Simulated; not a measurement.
# Ti_Sn (0) in a 72-atom cell of SnO2 (P4_2/mnm), part 2 of 2

How does the lattice of SnO2 (P4_2/mnm) respond to Ti_Sn at charge 0, and which states lie at the filling edge? The model is a cell of 72 host atoms with 1 Sn taken out and 1 Ti put in.

Plane-wave PAW DFT, r2SCAN; relaxation and single points of a defect supercell.

So far: Starting point; Relaxing the atoms, r2SCAN.

**3. Single point on the relaxed structure**

Level of this step: plane-wave PAW DFT, r2SCAN; single point of a neutral defect supercell on the structure relaxed with r2SCAN; PAW set soft_1.

Defect states can disperse in a cell of this size, so the energy is taken again at a 2×2×2 shifted mesh, on the relaxed structure. This run also reports how far each state near the gap is spread.

The sampling is now a 2×2×2 shifted mesh.

q0.point/input.yaml reads:

```yaml
crystal:
  checkpoint: "../q0.relax.run"
  host: checkpoint
basis:
  ecutwfc: 500
  xc_grid: 2
hamiltonian:
  xc: r2scan
  pseudopotentials: { kind: paw, paw: { folder: soft_1 } }
kpoints:
  mp_grid: { grid: [2, 2, 2], shift: [0.5, 0.5, 0.5] }
scf:
  occupations: { method: fermi_dirac, width: 0.01 }
  max_iter: 100
output:
  forces: true
  eigenvalues: true
  charged_corrections:
    epsilon: [4.6, 4.6, 4.91]
    static_epsilon: [13.48, 13.48, 10.42]
    defect_position: [0.5, 0.5, 0.666667]
  eigenstates: { localisation: true }
  populations: true
  band_densities: [{ bands: [v1, v1] }, { bands: [c1, c1] }]
  write_density: true
  write_potential: true
  volumetric_format: npy
checkpoint:
  read: "../q0.relax.run"
  write: "../q0.point.run"
  compress: false
  write_wavefunctions: false
  write_every: 100000
```

Launch:

```console
dft run input.yaml --threads 4 --pin off --max-ram 15073MiB --backend cpu --events-out ev --progress --plain --runs-dir out
```

Numbers of over 12 decimals in the logs are rounded to 6 here.

Output:

```text
[...]
crystal.checkpoint: the structure is that of <dir>, a `relax` run, at its step 5: its result, under r2scan at a charge of 0 e; 72 atoms read, 0 with a starting moment; crystal.structure_sha256 for this input is
[...]
Crystal: 72 atoms, lattice volume = 869.415 Å³
Basis set: ecut = 500 eV, 22119 PW (Γ), exchange–correlation on 144×144×144 points (8 copies of the dense FFT grid, shifted against one another)
Bands: 383, of which v1, the nominal top of the filled ones, is band 311 counted from 1 (310 counted from 0)
Symmetry: 1 space group operations
[...]
k-points: 4 of 8 (time reversal used)
[...]
SCF iter   5: F=-168700.483395 eV  HF=-168700.483395 eV  |F-HF|=9.40e-9  |Δ(HF+E_count)|=   1.27e-7  Δρ=4.13e-6  dr2=9.96e-8  dr2_τ=1.06e-8  ethr=1.61e-11  ⟨swp⟩=13.5  Hψ=11373  notcnv=0
SCF 1 converged in 5 iterations: F = -168700.483395 eV  dr2 = 9.96e-8
[...]
SCF converged after 5 iterations
Free energy (F): -168700.483395 eV
[...]
Internal energy: -168700.483395 eV  (E = F + TS)
E sigma→0 (E₀):  -168700.483395 eV
Fermi energy:    10.197526 eV
[...]
--- Forces (eV/Å), atoms counted from 1 ---
  atom   1  Sn    -0.00016479    -0.00986888    -0.00623553
  atom   2  Sn     0.00010103     0.00178187     0.00487211
  [... 15 atoms left out ...]
  atom  18  O     -0.00024562    -0.00206900    -0.00014897
  [... 9 atoms left out ...]
  atom  28  O     -0.00452587     0.00265228     0.00220034
  [... 5 atoms left out ...]
  atom  34  O      0.00014265     0.00692341    -0.00130250
  atom  35  O      0.00377037     0.00493897    -0.00135315
  [... 9 atoms left out ...]
  atom  45  O     -0.00199622    -0.00358627     0.00219129
  [... 5 atoms left out ...]
  atom  51  O      0.00685260    -0.00300675     0.00184646
  [... 4 atoms left out ...]
  atom  56  Sn     0.00189960     0.00072679     0.00198418
  [... 5 atoms left out ...]
  atom  62  Sn     0.00025705    -0.00449203    -0.00473623
  [... 5 atoms left out ...]
  atom  68  Ti     0.00073114    -0.00067062    -0.00041105
  [... 2 atoms left out ...]
  atom  71  O      0.00132618     0.00164017    -0.00024919
  [... 1 atom left out ...]
  max |Σ_I F_I| component: 5.16e-4 eV/Å
--- Band table (eV) ---
[...]
[... further k-points left out ...]
--- Löwdin populations: 72 sites ---
  site symbol       q [e]
     0     Sn     12.1451
     1     Sn     12.1482
  [... 15 atoms left out ...]
    17      O      6.8215
  [... 9 atoms left out ...]
    27      O      6.8189
  [... 5 atoms left out ...]
    33      O      6.8188
    34      O      6.8623
  [... 9 atoms left out ...]
    44      O      6.8189
  [... 5 atoms left out ...]
    50      O      6.8187
  [... 4 atoms left out ...]
    55     Sn     12.1497
  [... 5 atoms left out ...]
    61     Sn     12.1497
  [... 5 atoms left out ...]
    67     Ti     10.4098
  [... 2 atoms left out ...]
    70      O      6.8214
  [... 1 atom left out ...]
  spilling = 0.004967 (of n_electrons = 622.000000)
--- Band densities, each state counted as filled ---
  window                                       electrons  max residual (eV)  cut levels
  bands: [v1, v1]                               2.000000             1.7e-9           0
  bands: [c1, c1]                               2.000000             1.0e-4           0
```

Run time: 2.4 min. Hardware: 4 threads of Arm Neoverse V2, shared host; peak memory 7.3 GiB.

The column dr2 measures how far the density is from self-consistency, as an energy; F and HF (Harris–Foulkes) agree once it is small.

Under r2SCAN at a 2×2×2 shifted mesh the largest force component on this structure is 0.01 eV/Å.

From eigenstates.tsv, first k-point; energies on the run's zero. The participation number counts the atoms that a state is spread over, of 72; bands count from 0.

| spin | band | energy (eV) | occupation | participation | largest share on | share |
| --- | --- | --- | --- | --- | --- | --- |
| both | 305 | 8.234 | 2.00 | 39.1 | O30 | 0.04 |
| both | 306 | 8.254 | 2.00 | 33.7 | O60 | 0.06 |
| both | 307 | 8.327 | 2.00 | 33.5 | O53 | 0.06 |
| both | 308 | 8.342 | 2.00 | 35.8 | O72 | 0.05 |
| both | 309 | 8.400 | 2.00 | 20.7 | O71 | 0.11 |
| both | 310 | 8.689 | 2.00 | 43.7 | O71 | 0.05 |
| both | 311 | 11.737 | 0.00 | 3.5 | Ti68 | 0.53 |
| both | 312 | 11.764 | 0.00 | 15.9 | Ti68 | 0.23 |
| both | 313 | 12.257 | 0.00 | 1.9 | Ti68 | 0.73 |
| both | 314 | 12.340 | 0.00 | 1.7 | Ti68 | 0.77 |
| both | 315 | 13.193 | 0.00 | 48.8 | Sn20 | 0.04 |

Under r2SCAN at the first k-point of a 2×2×2 shifted mesh, the highest filled state is spread over 44 of 72 atoms, and the lowest empty one, 3.05 eV above it, is spread over 4 of 72 atoms.

Löwdin populations of the atoms near the centre, and their excess over far atoms of the same element, which can also hold differences between inequivalent host sites (the log counts sites from 0):

| atom | distance from the centre (Å) | electrons | excess |
| --- | --- | --- | --- |
| Ti68 | 0.01 | 10.410 | - |
| O28 | 1.98 | 6.819 | -0.043 |
| O45 | 1.99 | 6.819 | -0.043 |
| O34 | 1.99 | 6.819 | -0.043 |
| O51 | 1.99 | 6.819 | -0.044 |
| O18 | 2.00 | 6.821 | -0.041 |
| O71 | 2.01 | 6.821 | -0.041 |
| Sn62 | 3.18 | 12.150 | 0.004 |

Smooth density of the highest filled band in the ab plane at fractional z = 0.667, through the centre, with atoms of Sn and O and Ti within 0.45 Å of it.

Ten steps, logarithmic in the rise over the least value, from '0' (0.00 Å⁻³) to '9' (0.15 Å⁻³), each cell a mean:
```
000000011100000000000111000
000000124420000000001343000
000000147731100000003575110
000000136775200000002577631
000000000675200001000037631
001220001332101233200023320
024551000010002467400001100
025874210000002589542100000
013577410000001468974100000
000255310000000016864100000
000122100000000013432100000
000000000000000000111000000
000000112210000000000111000
000000245630000000001343100
000000258953100000002575110
000000257997410000002577631
000000010786310000000137631
001220001454210112100023321
013551000121101245300001100
025774210000001368531000000
013577420000000246863100000
000255310000000004652000000
000122100000000002221000000
000000000000000000000000000
```
Columns run along a (9.5 Å), rows up along b (9.5 Å). Atoms in or near the plane, at fractional coordinates: Sn at (0.00, 0.00), O at (0.15, 0.15), O at (0.35, 0.35), Sn at (0.00, 0.50), O at (0.15, 0.65), O at (0.35, 0.85), Sn at (0.50, 0.00), O at (0.65, 0.15), O at (0.85, 0.35), Ti at (0.50, 0.50), O at (0.65, 0.65), O at (0.85, 0.85).

Smooth density of the lowest empty band in the ab plane at fractional z = 0.667, through the centre, with atoms of Sn and O and Ti within 0.45 Å of it.

Values in Å⁻³, 13 rows by 16 columns, each cell a mean:
```
0.00 0.00 0.00 0.00 0.00 0.00 0.00 0.00 0.00 0.00 0.00 0.00 0.00 0.00 0.00 0.00
0.00 0.00 0.00 0.00 0.00 0.01 0.00 0.00 0.00 0.00 0.00 0.00 0.00 0.01 0.00 0.00
0.00 0.00 0.00 0.00 0.00 0.01 0.00 0.00 0.00 0.00 0.00 0.00 0.00 0.00 0.00 0.00
0.00 0.00 0.01 0.00 0.00 0.00 0.00 0.00 0.00 0.00 0.00 0.00 0.00 0.00 0.00 0.00
0.00 0.00 0.01 0.00 0.00 0.00 0.02 0.03 0.01 0.00 0.01 0.01 0.00 0.00 0.00 0.00
0.00 0.00 0.00 0.00 0.00 0.01 0.09 0.47 0.11 0.00 0.00 0.00 0.00 0.00 0.00 0.00
0.00 0.00 0.00 0.00 0.00 0.00 0.04 0.36 0.71 0.19 0.02 0.00 0.00 0.00 0.00 0.00
0.00 0.00 0.00 0.00 0.00 0.00 0.00 0.00 0.23 0.13 0.02 0.00 0.00 0.00 0.00 0.00
0.00 0.00 0.00 0.00 0.00 0.01 0.00 0.00 0.01 0.01 0.00 0.00 0.00 0.01 0.00 0.00
0.00 0.00 0.00 0.00 0.00 0.00 0.00 0.00 0.00 0.00 0.00 0.00 0.00 0.00 0.00 0.00
0.00 0.00 0.01 0.00 0.00 0.00 0.00 0.00 0.00 0.00 0.01 0.01 0.00 0.00 0.00 0.00
0.00 0.00 0.00 0.00 0.00 0.00 0.00 0.00 0.00 0.00 0.00 0.00 0.00 0.00 0.00 0.00
0.00 0.00 0.00 0.00 0.00 0.00 0.00 0.00 0.00 0.00 0.00 0.00 0.00 0.00 0.00 0.00
```
Columns run along a (9.5 Å), rows up along b (9.5 Å). Atoms in or near the plane, at fractional coordinates: Sn at (0.00, 0.00), O at (0.15, 0.15), O at (0.35, 0.35), Sn at (0.00, 0.50), O at (0.15, 0.65), O at (0.35, 0.85), Sn at (0.50, 0.00), O at (0.65, 0.15), O at (0.85, 0.35), Ti at (0.50, 0.50), O at (0.65, 0.65), O at (0.85, 0.85).

Electrostatic potential energy in the ab plane at fractional z = 0.667, through the centre, with atoms of Sn and O and Ti within 0.45 Å of it. With pseudopotentials it is smooth inside the atoms' cores, unlike the true potential.

Values in eV, 13 rows by 16 columns, each cell a mean:
```
 -5  -9  10  15  15  10  -1 -10  -5  -9  10  15  15  11  -1 -10
  3   9  13  14   4 -24 -13   5   3   9  13  14   5 -24 -12   5
 15  15  13  11   6 -14   0  15  15  15  13  11   5 -15  -1  15
 15  11  -6   3  10  12  15  16  16  11  -3   5  10  12  15  15
  8  -4 -28 -10  13  14  13  11  10  -5 -28  -9  13  13  12   9
 -9  -5   3  13  16  14   5 -16 -20  -3   2  12  15  13   3 -12
 10 -14  10  15  16  14  -1 -29 -30 -14  11  15  16  13  -5  -1
-10   1  12  15  13  -6  -4  -6 -11   4  13  15  13  -4  -3  -8
 12  13  13  13   4 -26 -16  13  13  14  14  13   2 -27 -16  12
 16  15  11  10  10   7  12  16  16  15  12  10  10   4  11  16
 14   3 -25  -9  12  13  14  13  14   3 -24  -9  12  13  14  14
 -5  -1 -15   1  15  13   9  -3  -5  -1 -17   0  15  13   9  -3
  4 -12  10  15  16  13  -4  -5   4 -12  10  15  16  13  -4  -5
```
Columns run along a (9.5 Å; values clipped at the 3rd and 97th percentile), rows up along b (9.5 Å). Atoms in or near the plane, at fractional coordinates: Sn at (0.00, 0.00), O at (0.15, 0.15), O at (0.35, 0.35), Sn at (0.00, 0.50), O at (0.15, 0.65), O at (0.35, 0.85), Sn at (0.50, 0.00), O at (0.65, 0.15), O at (0.85, 0.35), Ti at (0.50, 0.50), O at (0.65, 0.65), O at (0.85, 0.85).

**4. Results**

```
charge                                                                 : 0
total moment                                                           : none, the run has no spin polarisation
energy gained in the first finished relaxation of this state as set up : 1.83 eV, from the randomly displaced start
largest displacement from the ideal sites                              : 0.08 Å
neighbours of Ti68                                                     : O 1.99, O 1.99, O 1.99, O 1.99, O 2.00, O 2.00 Å
move of Ti68 off its site                                              : 0.00 Å
highest filled state at the first k-point                              : spread over 44 of 72 atoms
lowest empty state at the first k-point                                : 3.05 eV above it, spread over 4 of 72 atoms
```

In words: At charge 0 the cell relaxes by 1.83 eV from its start (a figure that depends in part on that start) in its first finished relaxation; after the last one (r2SCAN) atoms stand up to 0.08 Å from the ideal sites; at the first k-point the highest filled state is spread over 44 of 72 atoms and the lowest empty one lies 3.05 eV above it. place-levels (r2SCAN) holds charge 0 at 0 μB, and puts (0/−1) at 1.80 eV (with band filling) above the valence top, with a gap of 1.80 eV. The energy fell by 1.827 eV from the randomly displaced start; against the sites as typed, O51 ends farthest off, by 0.08 Å, once the mean shift is taken out. Keep in mind: r2SCAN makes the gap too small and tends to spread out bound carriers; spin–orbit coupling, which can matter with heavy atoms, is left out.

[Logs are printed without paths, hosts, clocks, repeated set-up lines and the standing remarks that a program may print on its own settings, such as how far it seeks lower states.]

[Hosts, paths, dates, database ids (printed as entryN), source tags and the programs' standing remarks are cut or masked in the printed files.]

[A defect's name tells the site on which it was built; relaxed atoms can leave that site.]

[For some hosts the program warned that the k-mesh of the response run may be too coarse for force constants and the static dielectric constant; such warnings are not shown here.]
